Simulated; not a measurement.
## B2O3 (Cmc2_1): G0W0 under other settings

Aim: change settings of a G0W0 run on B2O3 (Cmc2_1) and see what moves.

Calculated with an electronic-structure code; G0W0 on LDA, plane waves, PAW; PAW set soft_1.

### Step 1. The structure

The structure is orthorhombic, space group Cmc2_1 (No. 36). Conventional cell: a = 7.817 Å, b = 4.618 Å, c = 4.133 Å, α = 90.00°, β = 90.00°, γ = 90.00°. B has 4 O at 1.38 to 1.51 Å nearest. O has 2 B at 1.38 Å nearest. O has 3 B at 1.50 to 1.51 Å nearest. Farther neighbours and most contacts between anions are not listed.

The cell and positions are those that the Materials Project relaxed with its own functionals (PBE, PBE+U or r2SCAN), kept fixed.

### Step 2. The base run: 6×6×6 mesh, 190 empty bands, screening to 108 eV, plasmon pole, PAW set soft_1 files

G0W0 replaces the xc potential by the self-energy, built once from these orbitals. Only a window of levels is corrected, while the sums run over the empty bands that the input names. This step takes PAW set soft_1 files.

input.yaml

```yaml
crystal:
  lattice:
    - [3.9086529575, -2.3092248122, 0.0]
    - [3.9086529575, 2.3092248122, 0.0]
    - [0.0, 0.0, 4.1334285]
  atoms:
    - { symbol: B, position: [0.32444873, 0.00555993, 0.43220547] }
    - { symbol: B, position: [0.67555127, 0.99444007, 0.93220547] }
    - { symbol: B, position: [0.00555993, 0.32444873, 0.93220547] }
    - { symbol: B, position: [0.99444007, 0.67555127, 0.43220547] }
    - { symbol: O, position: [0.24511893, 0.75488107, 0.49981437] }
    - { symbol: O, position: [0.75488107, 0.24511893, 0.99981437] }
    - { symbol: O, position: [0.66052302, 0.92112219, 0.58158635] }
    - { symbol: O, position: [0.33947698, 0.07887781, 0.08158635] }
    - { symbol: O, position: [0.92112219, 0.66052302, 0.08158635] }
    - { symbol: O, position: [0.07887781, 0.33947698, 0.58158635] }
kpoints:
  mp_grid: { grid: [6, 6, 6] }
hamiltonian:
  xc: lda
  pseudopotentials: { kind: paw, paw: { folder: soft_1 }, xc_functional: pbe }
scf:
  occupations: { method: fixed }
gw:
  n_empty_bands: 190
  ecut_chi: 108
  qp_bands: [v3, c3]
  qp_kpoints: band_edges
  screening: { model: godby_needs }
```

Launch:

```sh
> dft run input.yaml --threads 3 --pin off --max-ram 92160MiB --backend cuda --events-out ev --progress --plain --runs-dir out --devices 1 --max-vram 13GiB
```

Numbers of over 12 decimals in the logs are rounded to 6 here.

Output:

```text
GPUs: using 1 of 1 available (devices: 1).
Engine: dft, x86_64-unknown-linux-gnu
Pseudopotentials: kind: paw
Pseudopotential: B, paw, valence charge 3, recommended cutoff 420 eV (normal), soft_1/B.paw
Pseudopotential: O, paw, valence charge 6, recommended cutoff 420 eV (normal), soft_1/O.paw
Functional definition: SPW92
  exchange = slater_x
  correlation = pw_c
device memory: the entry about to start is reckoned to put 1.9 GiB on a device that reports 35.3 GiB free (of which the cap on the GPU budget leaves the run 13.0 GiB)
GPU FFT provider: cuFFT
GPU libraries: cuBLAS 13.8.2, cuFFT 12.4.0, cuSOLVER 12.3.4
Crystal: 10 atoms, lattice volume = 74.616 Å³
Basis set: ecut = 420 eV, 1459 PW (Γ)
Bands: 34, of which v1, the nominal top of the filled ones, is band 24 counted from 1 (23 counted from 0)
Symmetry: 4 space group operations
Space group: Cmc21 (ITA 36), of the structure as read, at distance tolerance 4.2e-5 Å
k-points: 52 of 216 (time reversal used)
Non-local potential: B, projectors of the file, l = 0: 2, l = 1: 2, l = 2: 1
Non-local potential: O, projectors of the file, l = 0: 2, l = 1: 2, l = 2: 1
PAW form: soft (Blöchl's): semilocal exchange-correlation on the pseudo side does not see the compensation charge
PAW frozen core: B, regenerated for the run's functional, and the local potential with it (the file was generated under x = pbe(κ = 0.804, μ = 0.219515), c = pbe(β = 0.066725))
PAW frozen core: O, regenerated for the run's functional, and the local potential with it (the file was generated under x = pbe(κ = 0.804, μ = 0.219515), c = pbe(β = 0.066725))
PAW one-centre angular grid: B, 110 points (default); XC on 64 Gauss nodes
PAW one-centre angular grid: O, 110 points (default); XC on 64 Gauss nodes
Initial density: superposition of atomic densities (chi_scale 0.1, normalization cell, long waves kept (reshape's long-wave potential 0.03 eV rms))
Initial wavefunctions: pseudopotential atomic-orbital guess
GPU buffer pool allocated for 30720 grid points (all kernels)
GPU transforms: local potential and band sums: pruned to the plane-wave sphere, on 32×32×27
Functional: x = slater, c = lda
SCF iter   1: F=—  HF=-3943.493559 eV  |F-HF|=—  |Δ(HF+E_count)|=         —  Δρ=1.30e-1  dr2=9.48e0  ethr=3.10e-3  ⟨swp⟩=5.1  Hψ=6712  notcnv=0  defer=376
preconditioner: auto → Resta (q_TF=auto, 2.535 Å⁻¹)  ε∞=3.2  [insulator: Δε(μ)=9.662 eV  Ē_g=20.026 eV  n_scr=20 (ndim 8)  ℏωp=29.8 eV  f_vac=0.007  ε∞_Penn≈3.2]
SCF iter   2: F=—  HF=-3940.848971 eV  |F-HF|=—  |Δ(HF+E_count)|=    2.64e0  Δρ=4.76e-2  dr2=9.08e-1  ethr=3.10e-3  ⟨swp⟩=2.3  Hψ=3819  notcnv=0  defer=376
SCF iter   3: F=—  HF=-3940.616231 eV  |F-HF|=—  |Δ(HF+E_count)|=   2.33e-1  Δρ=2.04e-2  dr2=2.00e-1  ethr=1.89e-3  ⟨swp⟩=2.0  Hψ=2286  notcnv=0  defer=410
[...]
NSCF: frozen V_eff on 1 k-points
device memory: the entry about to start is reckoned to put 0.4 GiB on a device that reports 18.2 GiB free (of which the cap on the GPU budget leaves the run 13.0 GiB)
NSCF: frozen V_eff on 1 k-points
SCF converged after 8 iterations
Free energy (F): -3940.559864 eV
Harris-Foulkes:  -3940.559864 eV  (|F-HF|=1.70e-9)
Internal energy: -3940.559864 eV  (E = F + TS)
E sigma→0 (E₀):  -3940.559864 eV
Fermi energy:    5.576139 eV
--- Per-component energies (eV) ---
  E_band       = -121.886817
  E_kinetic    = 1219.435573
  E_local      = -2405.197335  (includes V_loc(G=0)·N_el)
  E_nonlocal   = 363.162775
  E_hartree    = 841.541277
  E_xc         = -550.738677
  E_vxc        = -694.503096  (∫ρ·V_xc dr)
  E_paw        = -1206.389635  (= ΣΔE_a)
  E_vpaw       = -287.873285  (= ΣTr[D̂ρ^β])
  E_aug_tail   = 0.005058  (compensation charges beyond the density's cutoff)
  E_ewald      = -2203.143767
  E_core_change = 0.764866  (= ΣΔE_core)
  E_smearing   = -0.000000  (= −TS)
  E_closure    = -0.000000  (closes the sum)
  Σ components = -3940.559864   (vs F -3940.559864, Δ=0.00e0)
--- Band table (eV; the first three rows and the last of 52) ---
  k-point 0: bands = [... 20 lower, 4.1366, 4.9244, 5.2559, 5.2843, 13.9641, 14.5255, 15.0457, 15.8887, ... 6 higher]
  k-point 1: bands = [... 20 lower, 4.4982, 4.5963, 5.2742, 5.3707, 14.4204, 14.7654, 15.2256, 15.7335, ... 6 higher]
  k-point 2: bands = [... 20 lower, 4.5565, 4.8273, 5.3336, 5.5375, 14.8512, 14.8831, 15.3682, 15.4247, ... 6 higher]
  k-point 51: bands = [... 20 lower, 4.2808, 4.2808, 5.0317, 5.0317, 14.7992, 14.7992, 15.0182, 15.0182, ... 6 higher]
--- G₀W₀: ω_p = 29.7825 eV, 216 q-points, 190 empty bands' worth ---
  eigenvalues of the whole cell's RPA ε∞ on this k-mesh (on a slab, of 1 + 4πα/V) = 2.9095, 2.9536, 3.0562; static W/v taken at q = 0 is 0.336391
  GN-PPA: 1977162/7821243 pairs with Re ω̃² < 0 across q-mesh
  gw.qp_kpoints: band_edges: 52 of 52 stored k-points solved, in 1 pass; an edge of the gap read off the rows below is read off those points alone
    ik  band        ε_KS         Σx   Σc(E_QP)       V_xc       Z   E_QP_lin       E_QP  E_QP is
     0    22      4.9244   -26.8572     4.4486   -21.2620  0.8253     3.7723     3.7779  root
     0    23      5.2559   -26.9106     4.6797   -20.9571  0.8232     3.9749     3.9821  root
     0    24      5.2843   -26.9715     4.4519   -21.3423  0.8233     4.1011     4.1070  root
     0    25     13.9641    -8.5874    -4.1928   -14.2730  0.8672    15.4641    15.4569  root
     0    26     14.5255    -7.4730    -4.6317   -14.1705  0.8602    16.6060    16.5914  root
     0    27     15.0457    -7.0227    -4.7066   -13.6961  0.8627    17.0259    17.0125  root
     1    22      4.5963   -26.0074     4.4056   -20.3370  0.8250     3.3246     3.3316  root
     1    23      5.2742   -26.9725     4.4852   -21.2903  0.8231     4.0711     4.0773  root
[...]
51    24      5.0317   -26.7264     4.6002   -20.8554  0.8223     3.7537     3.7609  root
    51    25     14.7992    -8.7629    -4.8036   -15.7171  0.8565    16.9661    16.9499  root
    51    26     14.7992    -8.7629    -4.8036   -15.7171  0.8565    16.9661    16.9499  root
    51    27     15.0182    -9.2997    -4.7543   -16.1318  0.8545    17.1113    17.0960  root
```

The job ended after 3.4 min (1 × NVIDIA H100 80GB HBM3 (shared by 6 runs) with 3 threads of AMD EPYC 7R13 (Zen 3), shared host; peak memory 2.4 GiB).

This step gave:

```
bands summed                                 : 214
plasmon-pole fit frequency                   : 29.78 eV
RPA ε∞ on this mesh (eigenvalues)            : 2.910, 2.954, 3.056
plane waves in the screening matrix          : 191
q-points in the mesh                         : 216
G0W0 gap on the mesh                         : 11.07 eV
k of the valence top                         : 0.1667, -0.1667, 0.3333
k of the conduction bottom                   : 0, 0, 0
starting gap on the mesh                     : 8.388 eV
Z at the valence top                         : 0.8223
Z at the conduction bottom                   : 0.8672
least direct G0W0 gap on the computed points : 11.35 eV
```

The gap on the mesh goes from 8.39 eV to 11.07 eV, a correction of +2.68 eV. Between the two edge states, bare exchange in place of the xc potential would open the gap by 11.53 eV, and correlation takes back 8.85 eV.

### Step 3. Variant: plasmon pole at a typed frequency

Edit input.yaml of step 2 so:

```diff
@@ -24,4 +24,4 @@
 gw:
-  n_empty_bands: 190
-  ecut_chi: 108
+  n_empty_bands: 169
+  ecut_chi: 100
   qp_bands: [v3, c3]
@@ -29 +29,2 @@
   screening: { model: godby_needs }
+  plasmon_pole_fit_frequency: 40
```

Output:

```text
GPUs: using 1 of 1 available (devices: 1).
[...]
GPU FFT provider: cuFFT
GPU libraries: cuBLAS 13.8.2, cuFFT 12.4.0, cuSOLVER 12.3.4
Crystal: 10 atoms, lattice volume = 74.616 Å³
Basis set: ecut = 420 eV, 1459 PW (Γ)
Bands: 34, of which v1, the nominal top of the filled ones, is band 24 counted from 1 (23 counted from 0)
[... 1 set-up line as in the run before ...]
[...]
k-points: 52 of 216 (time reversal used)
[...]
GPU buffer pool allocated for 30720 grid points (all kernels)
[...]
SCF iter   1: F=—  HF=-3943.493559 eV  |F-HF|=—  |Δ(HF+E_count)|=         —  Δρ=1.30e-1  dr2=9.48e0  ethr=3.10e-3  ⟨swp⟩=5.1  Hψ=6712  notcnv=0  defer=376
[...]
SCF iter   8: F=-3940.559864 eV  HF=-3940.559864 eV  |F-HF|=1.70e-9  |Δ(HF+E_count)|=   3.36e-7  Δρ=5.52e-6  dr2=2.04e-8  ethr=2.08e-10  ⟨swp⟩=10.6  Hψ=7135  notcnv=0
SCF 1 converged in 8 iterations: F = -3940.559864 eV  dr2 = 2.04e-8
[...]
NSCF: frozen V_eff on 52 k-points, pencils in batches of 32, up to order 136
[...]
NSCF: frozen V_eff on 52 k-points
G₀W₀ screening: q 1/52
[... further progress lines ...]
[...]
SCF converged after 8 iterations
Free energy (F): -3940.559864 eV
[...]
Internal energy: -3940.559864 eV  (E = F + TS)
E sigma→0 (E₀):  -3940.559864 eV
Fermi energy:    5.576139 eV
[...]
--- Band table (eV; the first three rows and the last of 52) ---
  k-point 0: bands = [... 20 lower, 4.1366, 4.9244, 5.2559, 5.2843, 13.9641, 14.5255, 15.0457, 15.8887, ... 6 higher]
  k-point 1: bands = [... 20 lower, 4.4982, 4.5963, 5.2742, 5.3707, 14.4204, 14.7654, 15.2256, 15.7335, ... 6 higher]
  k-point 2: bands = [... 20 lower, 4.5565, 4.8273, 5.3336, 5.5375, 14.8512, 14.8831, 15.3682, 15.4247, ... 6 higher]
  k-point 51: bands = [... 20 lower, 4.2808, 4.2808, 5.0317, 5.0317, 14.7992, 14.7992, 15.0182, 15.0182, ... 6 higher]
--- G₀W₀: ω_p = 40.0000 eV, 216 q-points, 169 empty bands' worth ---
[...]
GN-PPA: 1295168/6196351 pairs with Re ω̃² < 0 across q-mesh
  bands read: the sum over 193 bands ends inside a degenerate multiplet in 13 slots, whose members it reads at an even weight; the widest, k=3: bands 193 to 194 (counted from 1) at 1/2 each
[...]
0    22      4.9244   -26.8572     4.4656   -21.2620  0.8309     3.7899     3.7949  root
     0    23      5.2559   -26.9106     4.6918   -20.9571  0.8290     3.9877     3.9942  root
     0    24      5.2843   -26.9715     4.4669   -21.3423  0.8292     4.1168     4.1221  root
     0    25     13.9641    -8.5874    -4.1913   -14.2730  0.8713    15.4652    15.4584  root
     0    26     14.5255    -7.4730    -4.6070   -14.1705  0.8645    16.6299    16.6160  root
     0    27     15.0457    -7.0227    -4.6837   -13.6961  0.8669    17.0482    17.0354  root
     1    22      4.5963   -26.0074     4.4142   -20.3370  0.8310     3.3339     3.3402  root
     1    23      5.2742   -26.9725     4.4994   -21.2903  0.8290     4.0859     4.0914  root
[...]
51    24      5.0317   -26.7264     4.6084   -20.8554  0.8283     3.7625     3.7690  root
    51    25     14.7992    -8.7629    -4.7738   -15.7171  0.8609    16.9952    16.9797  root
    51    26     14.7992    -8.7629    -4.7738   -15.7171  0.8609    16.9952    16.9797  root
    51    27     15.0182    -9.2997    -4.7225   -16.1318  0.8591    17.1424    17.1278  root
```

The job ended after 3.5 min (1 × NVIDIA H100 80GB HBM3 (shared by 6 runs) with 3 threads; peak memory 2.2 GiB; 7.4 min of CPU time).

The G0W0 gap on the mesh is 11.051 eV.

Against the base:

```
                   setting  base  variant
               empty bands   190      169
     screening cutoff (eV)   108      100
plasmon pole fit frequency     -       40
```

```
                                    quantity  variant    base
                    starting gap on the mesh    8.388   8.388
                        G0W0 gap on the mesh   11.051  11.065
least direct G0W0 gap on the computed points   11.336  11.350
                        Z at the valence top    0.828   0.822
                  Z at the conduction bottom    0.871   0.867
```

### Step 4. Results

```
base                              : 11.07 eV, 3.4 min
plasmon pole at a typed frequency : 11.05 eV, 3.5 min
```

**Reading.** Plasmon pole at a typed frequency: the gap moves by −0.01 eV. The variant differs from the base in empty bands, screening cutoff and plasmon pole fit frequency together, so the change can't be laid to one of them. All runs here use a coarse mesh and modest cutoffs; they test settings and are not final values.

[Paths, hosts, dates, memory and timing lines, banners, echoed tables and standing remarks are left out of the program output.]

[Logs are printed without paths, hosts, clocks, repeated set-up lines and the standing remarks that a program may print on its own settings, such as how far it seeks lower states.]

[Runs of the session that timed out or met a known fault of the program may be left out.]

[Cells called generated may have been cut or substituted from an entry of the Crystallography Open Database or the Materials Project.]

[Hosts, paths, dates, database ids (printed as entryN), source tags and the programs' standing remarks are cut or masked in the printed files.]
